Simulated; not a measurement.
# Bi_Mg (0) in a 72-atom cell of MgF2 (P4_2/mnm)

How does the lattice of MgF2 (P4_2/mnm) respond to Bi_Mg at charge 0, and which states lie at the filling edge? The model is a cell of 72 host atoms with 1 Mg taken out and 1 Bi put in.

Program: an electronic-structure code. Level of theory: plane-wave PAW DFT, PBEsol; relaxation and single points of a defect supercell. Results are calculated unless marked as measured.

### Step 1. The structure

The cell holds 72 atoms: 23 Mg, 48 F and 1 Bi. Cell: a = 9.279 Å, b = 9.279 Å, c = 9.191 Å, α = 90.0°, β = 90.0°, γ = 90.0°. It derives from MgF2 (space group P4_2/mnm). Nearest the centre at fractional (0.500, 0.500, 0.667): Bi68 at 0.00 Å, F15 at 1.99 Å, F71 at 1.99 Å, F28 at 2.00 Å, F54 at 2.00 Å, F34 at 2.00 Å, F48 at 2.00 Å, Mg62 at 3.06 Å.

Screening for the image-charge correction: ε∞ = (2.03, 2.03, 2.06), ε0 = (5.73, 5.73, 4.84), from a response run on this crystal (DFPT, PBEsol) at that run's own cell.

The cell's shortest repeat is 9.2 Å.

The total moment is held at 1 μB.

### Step 2. Geometry, PBEsol

Each atom starts 0.05 Å or so off its site in a random direction: a symmetric start keeps its symmetry, and would miss off-centre moves and Jahn–Teller distortions. Forces are taken at one point at (¼, ¼, ¼). The electron count is odd, so at least one spin is unpaired; this run locks the moment at 1 μB.

File q0_M1.relax/input.yaml:

```yaml
crystal:
  lattice:
    - [9.27873723, 0.0, 0.0]
    - [0.0, 9.27873723, 0.0]
    - [0.0, 0.0, 9.19092355]
  atoms:
    - { symbol: Mg, position: [0.25, 0.25, 0.16666667] }
    - { symbol: Mg, position: [0.0, 0.0, 0.0] }
    - { symbol: F, position: [0.34826869, 0.34826869, 0.0] }
    - { symbol: F, position: [0.40173131, 0.09826869, 0.16666667] }
    - { symbol: F, position: [0.15173131, 0.15173131, 0.0] }
    - { symbol: F, position: [0.09826869, 0.40173131, 0.16666667] }
    - { symbol: Mg, position: [0.25, 0.25, 0.5] }
    - { symbol: Mg, position: [0.0, 0.0, 0.33333333] }
    - { symbol: F, position: [0.34826869, 0.34826869, 0.33333333] }
    - { symbol: F, position: [0.40173131, 0.09826869, 0.5] }
    - { symbol: F, position: [0.15173131, 0.15173131, 0.33333333] }
    - { symbol: F, position: [0.09826869, 0.40173131, 0.5] }
    - { symbol: Mg, position: [0.25, 0.25, 0.83333333] }
    - { symbol: Mg, position: [0.0, 0.0, 0.66666667] }
    - { symbol: F, position: [0.34826869, 0.34826869, 0.66666667] }
    - { symbol: F, position: [0.40173131, 0.09826869, 0.83333333] }
    - { symbol: F, position: [0.15173131, 0.15173131, 0.66666667] }
    - { symbol: F, position: [0.09826869, 0.40173131, 0.83333333] }
    - { symbol: Mg, position: [0.25, 0.75, 0.16666667] }
    - { symbol: Mg, position: [0.0, 0.5, 0.0] }
    - { symbol: F, position: [0.34826869, 0.84826869, 0.0] }
    - { symbol: F, position: [0.40173131, 0.59826869, 0.16666667] }
    - { symbol: F, position: [0.15173131, 0.65173131, 0.0] }
    - { symbol: F, position: [0.09826869, 0.90173131, 0.16666667] }
    - { symbol: Mg, position: [0.25, 0.75, 0.5] }
    - { symbol: Mg, position: [0.0, 0.5, 0.33333333] }
    - { symbol: F, position: [0.34826869, 0.84826869, 0.33333333] }
    - { symbol: F, position: [0.40173131, 0.59826869, 0.5] }
    - { symbol: F, position: [0.15173131, 0.65173131, 0.33333333] }
    - { symbol: F, position: [0.09826869, 0.90173131, 0.5] }
    - { symbol: Mg, position: [0.25, 0.75, 0.83333333] }
    - { symbol: Mg, position: [0.0, 0.5, 0.66666667] }
    - { symbol: F, position: [0.34826869, 0.84826869, 0.66666667] }
    - { symbol: F, position: [0.40173131, 0.59826869, 0.83333333] }
    - { symbol: F, position: [0.15173131, 0.65173131, 0.66666667] }
    - { symbol: F, position: [0.09826869, 0.90173131, 0.83333333] }
    - { symbol: Mg, position: [0.75, 0.25, 0.16666667] }
    - { symbol: Mg, position: [0.5, 0.0, 0.0] }
    - { symbol: F, position: [0.84826869, 0.34826869, 0.0] }
    - { symbol: F, position: [0.90173131, 0.09826869, 0.16666667] }
    - { symbol: F, position: [0.65173131, 0.15173131, 0.0] }
    - { symbol: F, position: [0.59826869, 0.40173131, 0.16666667] }
    - { symbol: Mg, position: [0.75, 0.25, 0.5] }
    - { symbol: Mg, position: [0.5, 0.0, 0.33333333] }
    - { symbol: F, position: [0.84826869, 0.34826869, 0.33333333] }
    - { symbol: F, position: [0.90173131, 0.09826869, 0.5] }
    - { symbol: F, position: [0.65173131, 0.15173131, 0.33333333] }
    - { symbol: F, position: [0.59826869, 0.40173131, 0.5] }
    - { symbol: Mg, position: [0.75, 0.25, 0.83333333] }
    - { symbol: Mg, position: [0.5, 0.0, 0.66666667] }
    - { symbol: F, position: [0.84826869, 0.34826869, 0.66666667] }
    - { symbol: F, position: [0.90173131, 0.09826869, 0.83333333] }
    - { symbol: F, position: [0.65173131, 0.15173131, 0.66666667] }
    - { symbol: F, position: [0.59826869, 0.40173131, 0.83333333] }
    - { symbol: Mg, position: [0.75, 0.75, 0.16666667] }
    - { symbol: Mg, position: [0.5, 0.5, 0.0] }
    - { symbol: F, position: [0.84826869, 0.84826869, 0.0] }
    - { symbol: F, position: [0.90173131, 0.59826869, 0.16666667] }
    - { symbol: F, position: [0.65173131, 0.65173131, 0.0] }
    - { symbol: F, position: [0.59826869, 0.90173131, 0.16666667] }
    - { symbol: Mg, position: [0.75, 0.75, 0.5] }
    - { symbol: Mg, position: [0.5, 0.5, 0.33333333] }
    - { symbol: F, position: [0.84826869, 0.84826869, 0.33333333] }
    - { symbol: F, position: [0.90173131, 0.59826869, 0.5] }
    - { symbol: F, position: [0.65173131, 0.65173131, 0.33333333] }
    - { symbol: F, position: [0.59826869, 0.90173131, 0.5] }
    - { symbol: Mg, position: [0.75, 0.75, 0.83333333] }
    - { symbol: Bi, position: [0.5, 0.5, 0.66666667] }
    - { symbol: F, position: [0.84826869, 0.84826869, 0.66666667] }
    - { symbol: F, position: [0.90173131, 0.59826869, 0.83333333] }
    - { symbol: F, position: [0.65173131, 0.65173131, 0.66666667] }
    - { symbol: F, position: [0.59826869, 0.90173131, 0.83333333] }
  host:
    repeats: [2, 2, 3]
    atoms:
      - { symbol: Mg, position: [0.5, 0.5, 0.5] }
      - { symbol: Mg, position: [0.0, 0.0, 0.0] }
      - { symbol: F, position: [0.69653738, 0.69653738, 0.0] }
      - { symbol: F, position: [0.80346262, 0.19653738, 0.5] }
      - { symbol: F, position: [0.30346262, 0.30346262, 0.0] }
      - { symbol: F, position: [0.19653738, 0.80346262, 0.5] }
basis:
  ecutwfc: 420
  xc_grid: 2
hamiltonian:
  xc: pbesol
  pseudopotentials: { kind: paw, paw: { folder: soft_1 }, xc_functional: pbe }
kpoints:
  mp_grid: { grid: [1, 1, 1], shift: [0.25, 0.25, 0.25] }
magnetization:
  spin_polarized: true
  initial_magnetization: 1
  spin_locking: { lock_magnetization: hard }
scf:
  occupations: { method: fixed }
  max_iter: 60
output:
  forces: true
  charged_corrections:
    epsilon: [2.03, 2.03, 2.06]
    static_epsilon: [5.73, 5.73, 4.84]
    defect_position: [0.5, 0.5, 0.666667]
relax:
  f_tol: 0.02
  max_steps: 80
  random_displacement: { amplitude: 0.05, seed: 5597 }
checkpoint:
  write: "../q0_M1.relax.run"
  compress: false
  write_wavefunctions: true
  write_every: 100000
```

Command:

```sh
$ dft run input.yaml --threads 4 --pin off --max-ram 7536MiB --backend cpu --events-out ev --progress --plain --runs-dir out
```

Numbers of over 12 decimals in the logs are rounded to 6 here.

Log:

```text
[... repeated set-up lines and file paths are left out, and long positions are rounded to six places ...]
Engine: dft, x86_64-unknown-linux-gnu
Pseudopotentials: kind: paw
Pseudopotential: Mg, paw, valence charge 10, recommended cutoff 420 eV (normal), soft_1/Mg.paw
Pseudopotential: F, paw, valence charge 7, recommended cutoff 420 eV (normal), soft_1/F.paw
Pseudopotential: Bi, paw, valence charge 15, recommended cutoff 420 eV (normal), soft_1/Bi.paw
Functional definition: PBEsol
  exchange = pbesol_x
  correlation = pbesol_c
Crystal: 72 atoms, lattice volume = 791.292 Å³
Basis set: ecut = 420 eV, 15483 PW (Γ), exchange–correlation on 128×128×128 points (8 copies of the dense FFT grid, shifted against one another)
Bands: 363, of which v1, the nominal top of the filled ones, is band 291 counted from 1 (290 counted from 0)
Symmetry: 1 space group operations
k-points: 1
Non-local potential: Mg, projectors of the file, l = 0: 3, l = 1: 2, l = 2: 1
Non-local potential: F, projectors of the file, l = 0: 2, l = 1: 2, l = 2: 1
Non-local potential: Bi, projectors of the file, l = 0: 2, l = 1: 2, l = 2: 2, l = 3: 1
PAW form: soft (Blöchl's): semilocal exchange-correlation on the pseudo side does not see the compensation charge
PAW frozen core: Mg, regenerated for the run's functional, and the local potential with it (the file was generated under x = pbe(κ = 0.804, μ = 0.219515), c = pbe(β = 0.066725))
PAW frozen core: F, regenerated for the run's functional, and the local potential with it (the file was generated under x = pbe(κ = 0.804, μ = 0.219515), c = pbe(β = 0.066725))
PAW frozen core: Bi, regenerated for the run's functional, and the local potential with it (the file was generated under x = pbe(κ = 0.804, μ = 0.219515), c = pbe(β = 0.066725))
PAW one-centre angular grid: Mg, 110 points (default); XC on 64 Gauss nodes
PAW one-centre angular grid: F, 110 points (default); XC on 64 Gauss nodes
PAW one-centre angular grid: Bi, 590 points (default); XC on 64 Gauss nodes
Initial density: superposition of atomic densities (chi_scale 0.1, normalization cell, long waves kept (reshape's long-wave potential 0.16 eV rms))
Starting moments: Σ|m| = 1 μB on 72 of 72 sites
Initial wavefunctions: pseudopotential atomic-orbital guess
Functional: x = pbesol(κ = 0.804, μ = 0.123457), c = pbesol(β = 0.046)
SCF iter   1: F=—  HF=-94775.549190 eV  |F-HF|=—  |Δ(HF+E_count)|=         —  Δρ=5.83e-2 (↑5.71e-2 ↓5.83e-2)  dr2=7.23e1  dr2_m=1.22e-2  M=1.000 μB ∫|m|=1.001 μB  β_m=0.30  ethr=3.10e-3  ⟨swp⟩=4.0  Hψ=2458  notcnv=0  defer=138
preconditioner: auto → Resta (q_TF=auto, 2.591 Å⁻¹)  ε∞=3.6  [insulator: Δε(μ)=0.786 eV  Ē_g=13.837 eV  n_scr=250 (ndim 8)  ℏωp=22.5 eV  f_vac=0.003  ε∞_Penn≈3.6]
spin=Collinear: Resta preconditioning applied to the charge; magnetization (m = ρ↑ − ρ↓) channel mixes plain (no charge-response kernel on spin).
SCF iter   2: F=—  HF=-94758.890366 eV  |F-HF|=—  |Δ(HF+E_count)|=    1.67e1  Δρ=3.47e-2 (↑3.35e-2 ↓3.47e-2)  dr2=2.96e1  dr2_m=6.91e-3  M=1.000 μB ∫|m|=1.003 μB  β_m=0.51  ethr=3.10e-3  ⟨swp⟩=2.0  Hψ=1326  notcnv=0  defer=130
SCF iter   3: F=—  HF=-94750.447754 eV  |F-HF|=—  |Δ(HF+E_count)|=    8.44e0  Δρ=1.00e-2 (↑9.63e-3 ↓1.00e-2)  dr2=3.78e0  dr2_m=1.01e-3  M=1.000 μB ∫|m|=1.015 μB  β_m=0.65  ethr=3.10e-3  ⟨swp⟩=3.0  Hψ=1539  notcnv=0  defer=141
SCF iter   4: F=—  HF=-94749.431125 eV  |F-HF|=—  |Δ(HF+E_count)|=    1.02e0  Δρ=2.36e-3 (↑2.28e-3 ↓2.36e-3)  dr2=2.09e-1  dr2_m=1.70e-4  M=1.000 μB ∫|m|=1.019 μB  β_m=0.73  ethr=6.51e-4  ⟨swp⟩=3.0  Hψ=1195  notcnv=0  defer=141
SCF iter   5: F=—  HF=-94749.427745 eV  |F-HF|=—  |Δ(HF+E_count)|=   3.38e-3  Δρ=8.47e-4 (↑8.47e-4 ↓8.20e-4)  dr2=1.62e-2  dr2_m=2.31e-5  M=1.000 μB ∫|m|=1.020 μB  β_m=0.87  ethr=3.60e-5  ⟨swp⟩=3.5  Hψ=1272  notcnv=0  defer=141
SCF iter   6: F=—  HF=-94749.440903 eV  |F-HF|=—  |Δ(HF+E_count)|=   1.32e-2  Δρ=4.26e-4 (↑4.26e-4 ↓4.26e-4)  dr2=3.25e-3  dr2_m=1.27e-6  M=1.000 μB ∫|m|=1.020 μB  β_m=0.74  ethr=2.79e-6  ⟨swp⟩=2.0  Hψ=993  notcnv=0  defer=141
SCF iter   7: F=—  HF=-94749.442388 eV  |F-HF|=—  |Δ(HF+E_count)|=   1.48e-3  Δρ=1.02e-4 (↑1.02e-4 ↓9.73e-5)  dr2=2.00e-4  dr2_m=9.05e-7  M=1.000 μB ∫|m|=1.020 μB  β_m=0.86  ethr=5.60e-7  ⟨swp⟩=2.0  Hψ=1058  notcnv=0  defer=141
SCF iter   8: F=—  HF=-94749.442647 eV  |F-HF|=—  |Δ(HF+E_count)|=   2.59e-4  Δρ=2.18e-5 (↑2.18e-5 ↓2.13e-5)  dr2=1.31e-5  dr2_m=4.74e-8  M=1.000 μB ∫|m|=1.020 μB  β_m=0.85  ethr=3.45e-8  ⟨swp⟩=2.0  Hψ=993  notcnv=0  defer=141
SCF iter   9: F=-94749.442660 eV  HF=-94749.442660 eV  |F-HF|=3.10e-8  |Δ(HF+E_count)|=   1.23e-5  Δρ=9.82e-6 (↑9.82e-6 ↓9.47e-6)  dr2=1.96e-6  dr2_m=1.32e-8  M=1.000 μB ∫|m|=1.020 μB  ethr=1.72e-9  ⟨swp⟩=4.0  Hψ=2157  notcnv=0
SCF 1 converged in 9 iterations: F = -94749.442660 eV  dr2 = 1.96e-6
  greatest PAW one-centre occupation: 1.000 electrons in one spin orbital (limit 2), on the Mg atom at site 66 (counted from 0), in its partial waves of l = 0
relax step   1: F+E_penalty+E_count = -94749.44265977 eV  Δ(F+E_penalty+E_count) = +0.000e0 eV  max|allowed force component| = 5.487e0 eV/Å  Δτ_max = 0.0000 Å  (9 SCF iters, dr2 threshold 1.00e-5 eV, accepted)
[... the SCF cycles and remarks between the steps are left out from here to the last step ...]
relax step   2: F+E_penalty+E_count = -94753.91320527 eV  Δ(F+E_penalty+E_count) = -4.471e0 eV  max|allowed force component| = 2.436e0 eV/Å  Δτ_max = 0.1957 Å  (8 SCF iters, dr2 threshold 1.00e-4 eV, accepted)
relax step   3: F+E_penalty+E_count = -94755.33614637 eV  Δ(F+E_penalty+E_count) = -1.423e0 eV  max|allowed force component| = 5.041e-1 eV/Å  Δτ_max = 0.2000 Å  (5 SCF iters, dr2 threshold 1.00e-4 eV, accepted)
relax step   4: F+E_penalty+E_count = -94755.56636603 eV  Δ(F+E_penalty+E_count) = -2.302e-1 eV  max|allowed force component| = 1.404e-1 eV/Å  Δτ_max = 0.1178 Å  (6 SCF iters, dr2 threshold 1.59e-5 eV, accepted)
relax step   5: F+E_penalty+E_count = -94755.58638769 eV  Δ(F+E_penalty+E_count) = -2.002e-2 eV  max|allowed force component| = 8.516e-2 eV/Å  Δτ_max = 0.0623 Å  (6 SCF iters, dr2 threshold 1.23e-6 eV, accepted)
relax step   6: F+E_penalty+E_count = -94755.58812730 eV  Δ(F+E_penalty+E_count) = -1.740e-3 eV  max|allowed force component| = 2.583e-2 eV/Å  Δτ_max = 0.0293 Å  (6 SCF iters, dr2 threshold 5.62e-7 eV, accepted)
SCF iter   1: F=—  HF=-94755.587338 eV  |F-HF|=—  |Δ(HF+E_count)|=         —  Δρ=3.93e-4 (↑3.93e-4 ↓3.72e-4)  dr2=1.38e-3  dr2_m=1.63e-5  M=1.000 μB ∫|m|=1.029 μB  β_m=0.30  ethr=2.27e-6  ⟨swp⟩=4.5  Hψ=1595  notcnv=0  defer=141
SCF iter   2: F=—  HF=-94755.587261 eV  |F-HF|=—  |Δ(HF+E_count)|=   7.72e-5  Δρ=2.69e-4 (↑2.69e-4 ↓2.53e-4)  dr2=6.30e-4  dr2_m=8.27e-6  M=1.000 μB ∫|m|=1.029 μB  β_m=0.60  ethr=2.38e-7  ⟨swp⟩=1.0  Hψ=776  notcnv=0  defer=141
SCF iter   3: F=—  HF=-94755.587275 eV  |F-HF|=—  |Δ(HF+E_count)|=   1.43e-5  Δρ=3.00e-5 (↑3.00e-5 ↓2.94e-5)  dr2=1.30e-5  dr2_m=8.67e-8  M=1.000 μB ∫|m|=1.028 μB  β_m=0.69  ethr=1.08e-7  ⟨swp⟩=2.0  Hψ=1050  notcnv=0  defer=135
SCF iter   4: F=—  HF=-94755.589121 eV  |F-HF|=—  |Δ(HF+E_count)|=   1.85e-3  Δρ=1.28e-5 (↑1.27e-5 ↓1.28e-5)  dr2=3.03e-6  dr2_m=4.46e-9  M=1.000 μB ∫|m|=1.028 μB  β_m=0.67  ethr=2.25e-9  ⟨swp⟩=2.0  Hψ=1116  notcnv=0  defer=135
SCF iter   5: F=—  HF=-94755.589121 eV  |F-HF|=—  |Δ(HF+E_count)|=   9.52e-8  Δρ=2.67e-6 (↑2.61e-6 ↓2.67e-6)  dr2=1.50e-7  dr2_m=1.36e-9  M=1.000 μB ∫|m|=1.028 μB  β_m=0.81  ethr=5.22e-10  ⟨swp⟩=2.0  Hψ=988  notcnv=0  defer=135
SCF iter   6: F=-94755.589121 eV  HF=-94755.589121 eV  |F-HF|=1.09e-8  |Δ(HF+E_count)|=   1.03e-7  Δρ=1.31e-6 (↑1.29e-6 ↓1.31e-6)  dr2=2.89e-8  dr2_m=2.15e-10  M=1.000 μB ∫|m|=1.028 μB  ethr=1.72e-11  ⟨swp⟩=4.0  Hψ=2052  notcnv=0
SCF 7 converged in 6 iterations: F = -94755.589121 eV  dr2 = 2.89e-8
relax step   7: F+E_penalty+E_count = -94755.58912085 eV  Δ(F+E_penalty+E_count) = -9.935e-4 eV  max|allowed force component| = 6.309e-3 eV/Å  Δτ_max = 0.0113 Å  (6 SCF iters, accepted)
NSCF: frozen V_eff on 1 k-points
the band table was solved once a step of the walk had ended and its energy, with any forces and stress, was formed, with the checks that follow a solve (3058 applications of the Hamiltonian). They found nothing against the state; [...]
SCF converged after 6 iterations
Stability checked in part: among states of this total moment the steps that led to this state did not find it unstable. No probe was made; neither looks for a lower state of another moment (fixed_total_moment; see scf.lower_state_search)
Magnetization: 1.0000 μB (291.0000 up, 290.0000 down)
Absolute magnetization: 1.0322 μB (∫|ρ↑−ρ↓|, with the PAW one-centre terms)
Spin contamination: 0.0014 ħ² per cell (⟨S²⟩ above its minimum at these occupations)
Per-site moments (μB) at R_I (Å): [(1.3763693613769046e-5, 0.818205), (7.010591982370795e-6, 0.811111), (0.000520259, 0.818205), [... 69 left out ...]
Free energy (F): -94755.589121 eV
Harris-Foulkes:  -94755.589121 eV  (|F-HF|=1.09e-8)
Internal energy: -94755.589121 eV  (E = F + TS)
E sigma→0 (E₀):  -94755.589121 eV
Fermi energy:    8.140942 (↑ 8.140942, ↓ 3.337352) eV
--- Per-component energies (eV) ---
  E_band       = -9501.006393
  E_kinetic    = 11443.212438
  E_local      = -65702.310643  (includes V_loc(G=0)·N_el)
  E_nonlocal   = 9106.812830
  E_hartree    = 23037.708878
  E_xc         = -4437.425412
  E_vxc        = -5668.089560  (∫ρ·V_xc dr)
  E_paw        = -26689.766181  (= ΣΔE_a)
  E_vpaw       = -4756.082268  (= ΣTr[D̂ρ^β])
  E_aug_tail   = 0.029161  (compensation charges beyond the density's cutoff)
  E_ewald      = -41517.331068
  E_core_change = 3.480875  (= ΣΔE_core)
  E_smearing   = -0.000000  (= −TS)
  E_closure    = 0.000000  (closes the sum)
  Σ components = -94755.589121   (vs F -94755.589121, Δ=0.00e0)
--- Forces (eV/Å), atoms counted from 1 ---
  atom   1  Mg    -0.00104576    -0.00457925     0.00035520
  atom   2  Mg     0.00029311    -0.00004431     0.00218238
  [... 12 atoms left out ...]
  atom  15  F      0.00630847     0.00494666     0.00140353
  [... 12 atoms left out ...]
  atom  28  F      0.00030341     0.00442854    -0.00564316
  [... 5 atoms left out ...]
  atom  34  F      0.00149684     0.00158924     0.00062063
  atom  35  F     -0.00058122    -0.00183281     0.00067197
  [... 12 atoms left out ...]
  atom  48  F     -0.00305312     0.00113630     0.00312795
  [... 5 atoms left out ...]
  atom  54  F     -0.00168194    -0.00201902     0.00178231
  [... 1 atom left out ...]
  atom  56  Mg    -0.00384292     0.00074392     0.00081930
  [... 5 atoms left out ...]
  atom  62  Mg    -0.00542457     0.00093797     0.00154123
  [... 5 atoms left out ...]
  atom  68  Bi    -0.00215935     0.00031153    -0.00094776
  [... 2 atoms left out ...]
  atom  71  F     -0.00283672    -0.00536753    -0.00069801
  [... 1 atom left out ...]
  max |Σ_I F_I| component: 6.50e-5 eV/Å
--- Band table (eV) ---
  k-point 0 ↑: bands = ["-67.9193", "-67.9043", "-67.8958", "-67.8950", [... 355 left out ...] "18.1778", "18.2080", "18.2862", "18.3354"]
  k-point 0 ↓: bands = ["-67.9193", "-67.9040", "-67.8957", "-67.8949", [... 355 left out ...] "18.1901", "18.2292", "18.2957", "18.3505"]
--- Relaxed structure (7 steps of the walk, 7 accepted, 0 SCFs on fresh bases) ---
  F+E_penalty+E_count = -94755.58912085 eV   max|allowed force component| = 6.309e-3 eV/Å
  atoms:
    - { symbol: Mg, position: [0.251844, 0.248491, 0.166344] }
    - { symbol: Mg, position: [0.000346, -0.000667, 0.001101] }
    [... 12 atoms left out ...]
    - { symbol: F, position: [0.309774, 0.348467, 0.666504] }
    [... 12 atoms left out ...]
    - { symbol: F, position: [0.379993, 0.591539, 0.461262] }
    [... 5 atoms left out ...]
    - { symbol: F, position: [0.378653, 0.590923, 0.871897] }
    - { symbol: F, position: [0.153842, 0.649431, 0.666134] }
    [... 12 atoms left out ...]
    - { symbol: F, position: [0.622255, 0.408060, 0.460271] }
    [... 5 atoms left out ...]
    - { symbol: F, position: [0.620936, 0.407426, 0.871344] }
    [... 1 atom left out ...]
    - { symbol: Mg, position: [0.500182, 0.499491, 0.012507] }
    [... 5 atoms left out ...]
    - { symbol: Mg, position: [0.500568, 0.499534, 0.319854] }
    [... 5 atoms left out ...]
    - { symbol: Bi, position: [0.500472, 0.499028, 0.666194] }
    [... 2 atoms left out ...]
    - { symbol: F, position: [0.690520, 0.650579, 0.665893] }
    [... 1 atom left out ...]
```

Run time: 91 s. Hardware: 4 threads of Intel Xeon Platinum 8375C at 2.90GHz (Ice Lake), shared host; peak memory 3.3 GiB; 5.8 min of CPU time.

Step by step:

```tsv
step	energy less that of the first step (eV)	largest force component (eV/Å)
1	0.0000	5.4870
2	-4.4705	2.4360
3	-5.8935	0.5041
4	-6.1237	0.1404
5	-6.1437	0.0852
6	-6.1455	0.0258
7	-6.1465	0.0063
```

The atoms that moved most (Å, from the sites as typed, ahead of the random displacement, the mean shift of all atoms taken out):

```tsv
atom	dx	dy	dz	length
F48	0.220	0.064	-0.361	0.427
F34	-0.217	-0.063	0.359	0.424
F54	0.207	0.058	0.354	0.414
F28	-0.205	-0.057	-0.352	0.411
F15	-0.360	0.007	0.003	0.360
F71	0.357	-0.006	-0.003	0.357
F45	0.099	-0.078	-0.041	0.133
F23	-0.098	0.078	0.041	0.132
```

The largest force component ends at 0.0063 eV/Å, within the tolerance of 0.02 eV/Å. The energy fell by 6.15 eV, counted from the randomly displaced start.

Neighbours of Bi68 at the end:

```tsv
atom	distance (Å)
F15	2.254
F71	2.255
F54	2.351
F28	2.352
F48	2.360
F34	2.362
Mg56	3.183
Mg62	3.183
```

(Continued in part 2 of 2.)

[Logs are printed without paths, hosts, clocks, repeated set-up lines and the standing remarks that a program may print on its own settings, such as how far it seeks lower states.]

[Hosts, paths, dates, database ids (printed as entryN), source tags and the programs' standing remarks are cut or masked in the printed files.]

[A defect's name tells the site on which it was built; relaxed atoms can leave that site.]

[For some hosts the program warned that the k-mesh of the response run may be too coarse for force constants and the static dielectric constant; such warnings are not shown here.]
